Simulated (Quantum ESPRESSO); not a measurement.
## ErAl2Ge2 with and without spin polarisation

Wanted: the size of the moments of ErAl2Ge2 in the parallel state.

Calculated with Quantum ESPRESSO 7.5; PBE; plane waves with SSSP 1.3 efficiency PBE potentials, no spin-orbit coupling.

Report form: the programs' logs are mostly left out.

### 1. Starting point

It takes space group P-3m1 (No. 164, trigonal). The conventional cell has a = 4.222 Å, b = 4.222 Å, c = 6.566 Å, α = 90.00°, β = 90.00°, γ = 120.00°. Nearest to Er lie 6 Ge at 2.96 Å. Nearest to Al lie 4 Ge at 2.52 to 2.56 Å. Nearest to Ge lie 4 Al at 2.52 to 2.56 Å and 3 Er at 2.96 Å. Farther neighbours are not listed.

The cell comes from Materials Project 2023-11-01, a database of computed structures, and need not be the stable phase.

### 2. Run 1, typed as ferro +

The signs are those of the starting moments on the seeded atoms, the atoms that are given a moment.

ASE passes magmoms on as starting_magnetization. pw.x reads values of 1 or more as Bohr magnetons; where all are smaller, it reads them as fractions of the valence charge.

pw.py

```python
from ase import Atoms
from ase.calculators.espresso import Espresso, EspressoProfile

atoms = Atoms(['Er', 'Al', 'Al', 'Ge', 'Ge'],
    cell=[[4.22223851, 0.0, 0.0],
         [-2.11111925, 3.65656581, 0.0],
         [0.0, 0.0, 6.56608415]],
    scaled_positions=[[0.0, 0.0, 0.0],
         [0.66666667, 0.33333333, 0.35407818],
         [0.33333333, 0.66666667, 0.64592182],
         [0.66666667, 0.33333333, 0.74333586],
         [0.33333333, 0.66666667, 0.25666414]],
    pbc=True,
    magmoms=[3.0, 0.0, 0.0, 0.0, 0.0])
input_data = {
    'control': {'calculation': 'scf', 'prefix': 'pwscf', 'outdir': './tmp', 'disk_io': 'nowf', 'tprnfor': True, 'tstress': True},
    'system': {'ecutwfc': 50.0, 'ecutrho': 400.0, 'nbnd': 39, 'occupations': 'smearing', 'smearing': 'fd', 'degauss': 0.00367493, 'nspin': 2},
    'electrons': {'conv_thr': 1e-08, 'electron_maxstep': 150, 'mixing_beta': 0.3},
}
atoms.calc = Espresso(
    profile=EspressoProfile(command='mpirun -n 4 pw.x -nk 4', pseudo_dir='pseudo'),
    pseudopotentials={'Ge': 'ge_pbe_v1.4.uspp.F.UPF', 'Al': 'Al.pbe-n-kjpaw_psl.1.0.0.UPF', 'Er': 'Er.paw.z_22.atompaw.wentzcovitch.v1.2.upf'},
    input_data=input_data,
    kpts=(8, 8, 4),
    koffset=(0, 0, 0))
atoms.get_potential_energy()
energy = atoms.calc.results['free_energy']
print(f'free energy: {energy:.6f} eV')
print('site moments (muB):', atoms.get_magnetic_moments().round(3))
```

Command:

```
$ OMP_NUM_THREADS=1 python3 pw.py > pw.log
```

The job ended after 2.9 min (4 MPI ranks of Intel Xeon Platinum 8375C at 2.90GHz (Ice Lake), shared host; peak memory 1.5 GiB; 12 min of CPU time).

Spin moment in the atom's sphere by atom:

```
atom  spin moment in the atom's sphere (μB)
 Er1                                   2.45
 Al2                                  -0.01
 Al3                                  -0.01
 Ge4                                   0.00
 Ge5                                   0.00
```

Read from the output:

* smearing term TS: 0.09510 eV
* pressure: 3.167 GPa
* magnetization: 2.398 μB
* absolute magnetization: 2.525 μB
* final state: ferromagnetic

### 3. Run 2 (no spin polarisation)

Changes to pw.py since step 2:

```diff
@@ -12,7 +12,6 @@
          [0.33333333, 0.66666667, 0.25666414]],
-    pbc=True,
-    magmoms=[3.0, 0.0, 0.0, 0.0, 0.0])
+    pbc=True)
 input_data = {
     'control': {'calculation': 'scf', 'prefix': 'pwscf', 'outdir': './tmp', 'disk_io': 'nowf', 'tprnfor': True, 'tstress': True},
-    'system': {'ecutwfc': 50.0, 'ecutrho': 400.0, 'nbnd': 39, 'occupations': 'smearing', 'smearing': 'fd', 'degauss': 0.00367493, 'nspin': 2},
+    'system': {'ecutwfc': 50.0, 'ecutrho': 400.0, 'nbnd': 38, 'occupations': 'smearing', 'smearing': 'fd', 'degauss': 0.00367493},
     'electrons': {'conv_thr': 1e-08, 'electron_maxstep': 150, 'mixing_beta': 0.3},
@@ -28,2 +27 @@
 print(f'free energy: {energy:.6f} eV')
-print('site moments (muB):', atoms.get_magnetic_moments().round(3))
```

espresso.pwi

```
&CONTROL
   calculation      = 'scf'
   tstress          = .true.
   tprnfor          = .true.
   outdir           = './tmp'
   prefix           = 'pwscf'
   disk_io          = 'nowf'
   pseudo_dir       = 'pseudo'
/
&SYSTEM
   nbnd             = 38
   ecutwfc          = 50.0
   ecutrho          = 400.0
   occupations      = 'smearing'
   degauss          = 0.00367493
   smearing         = 'fd'
   ntyp             = 3
   nat              = 5
   ibrav            = 0
/
&ELECTRONS
   electron_maxstep = 150
   conv_thr         = 1e-08
   mixing_beta      = 0.3
/
&IONS
/
&CELL
/
&FCP
/
&RISM
/
ATOMIC_SPECIES
Er 167.259 Er.paw.z_22.atompaw.wentzcovitch.v1.2.upf
Al 26.9815385 Al.pbe-n-kjpaw_psl.1.0.0.UPF
Ge 72.63 ge_pbe_v1.4.uspp.F.UPF

K_POINTS automatic
8 8 4  0 0 0

CELL_PARAMETERS angstrom
4.22223851000000 0.00000000000000 0.00000000000000
-2.11111925000000 3.65656581000000 0.00000000000000
0.00000000000000 0.00000000000000 6.56608415000000

ATOMIC_POSITIONS angstrom
Er 0.0000000000 0.0000000000 0.0000000000  
Al 2.1111192778 1.2188552578 2.3249071256  
Al -0.0000000178 2.4377105522 4.2411770244  
Ge 2.1111192778 1.2188552578 4.8808058085  
Ge -0.0000000178 2.4377105522 1.6852783415
```

Command:

```
$ OMP_NUM_THREADS=1 python3 pw.py > pw.log
```

Wall time 59 s (4 MPI ranks); peak memory 1.4 GiB.

Read from the output:

```
smearing term TS : 0.2429 eV
pressure         : 2.786 GPa
final state      : non-magnetic (no spin polarisation)
```

### 4. An input with a fault

As a test, an input with a fault in it is run.

pw.in

```
&CONTROL
  calculation = 'scf'
  prefix = 'pwscf'
  outdir = './tmp'
  pseudo_dir = './pseudo'
  disk_io = 'nowf'
  tprnfor = .true.
  tstress = .true.
/
&SYSTEM
  ibrav = 0
  nat = 5
  ntyp = 3
  encut = 500
  ecutwfc = 50
  ecutrho = 400
  nbnd = 39
  occupations = 'smearing'
  smearing = 'fd'
  degauss = 0.00367493
  nspin = 2
  starting_magnetization(1) = 0.1364
  starting_magnetization(2) = 0
  starting_magnetization(3) = 0
/
&ELECTRONS
  conv_thr = 1d-08
  electron_maxstep = 75
  mixing_beta = 0.3
/
ATOMIC_SPECIES
Er    167.2590 Er.paw.z_22.atompaw.wentzcovitch.v1.2.upf
Al     26.9815 Al.pbe-n-kjpaw_psl.1.0.0.UPF
Ge     72.6300 ge_pbe_v1.4.uspp.F.UPF
CELL_PARAMETERS angstrom
   4.2222385088    0.0000000000    0.0000000000
  -2.1111192544    3.6565658095    0.0000000000
   0.0000000000    0.0000000000    6.5660841500
ATOMIC_POSITIONS crystal
Er      0.0000000000    0.0000000000    0.0000000000
Al      0.6666666700    0.3333333300    0.3540781800
Al      0.3333333300    0.6666666700    0.6459218200
Ge      0.6666666700    0.3333333300    0.7433358600
Ge      0.3333333300    0.6666666700    0.2566641400
K_POINTS automatic
8 8 4 0 0 0
```

Command:

```
$ OMP_NUM_THREADS=1 mpirun -n 4 pw.x -nk 4 -in pw.in > pw.out
```

Wall time 0.58 s (4 MPI ranks); peak memory 0.05 GiB.

The input was rejected at the start.

The program's message: “read_namelists (1): bad line in namelist &system: " encut = 500" (error could be in the previous line)”

The fault put into the input: a keyword of another program.

### 5. Ranking

An order is kept where moments of 0.15 μB or more survive with the typed signs; meshes match where a doubled cell samples the same k points as the first cell.

Orders:

| start | final state | typed order kept | energy over the lowest (meV a seeded atom) | largest site moment (μB) | net moment (μB a cell of the first run) | mesh matched | CPU time (s) |
| --- | --- | --- | --- | --- | --- | --- | --- |
| ferro + | ferromagnetic | yes | 0 | 2.45 | 2.398 | yes | 692 |
| no spin polarisation | non-magnetic | - | 1179 | 0 | 0 | yes | 232.2 |

### 6. Summary of results

```yaml
state_found: ferromagnetic (from ferro +)
largest_site_moment: 2.45 μB
state_without_moments: 1179 meV a seeded atom higher
```

What this shows: No opposed start was run, so this says nothing of the order that the crystal takes. Open 4f shells have many stationary orbital fillings, so the state need not be the lowest, and spin-only moments miss the orbital part. Without a U the 4f states are treated as itinerant, which they seldom are.

[Logs and program files are shortened in this print: banners, set-up blocks, solver, clock and traceback lines can be left out without a mark of their own.]

[Logs are printed without paths, hosts, clocks, repeated set-up lines and the standing remarks that a program may print on its own settings, such as how far it seeks lower states.]

[Hosts, paths, dates, database ids (printed as entryN), source tags and the programs' standing remarks are cut or masked in the printed files.]

[Where a cell is said to come from a database of computed structures, the database is the Materials Project.]
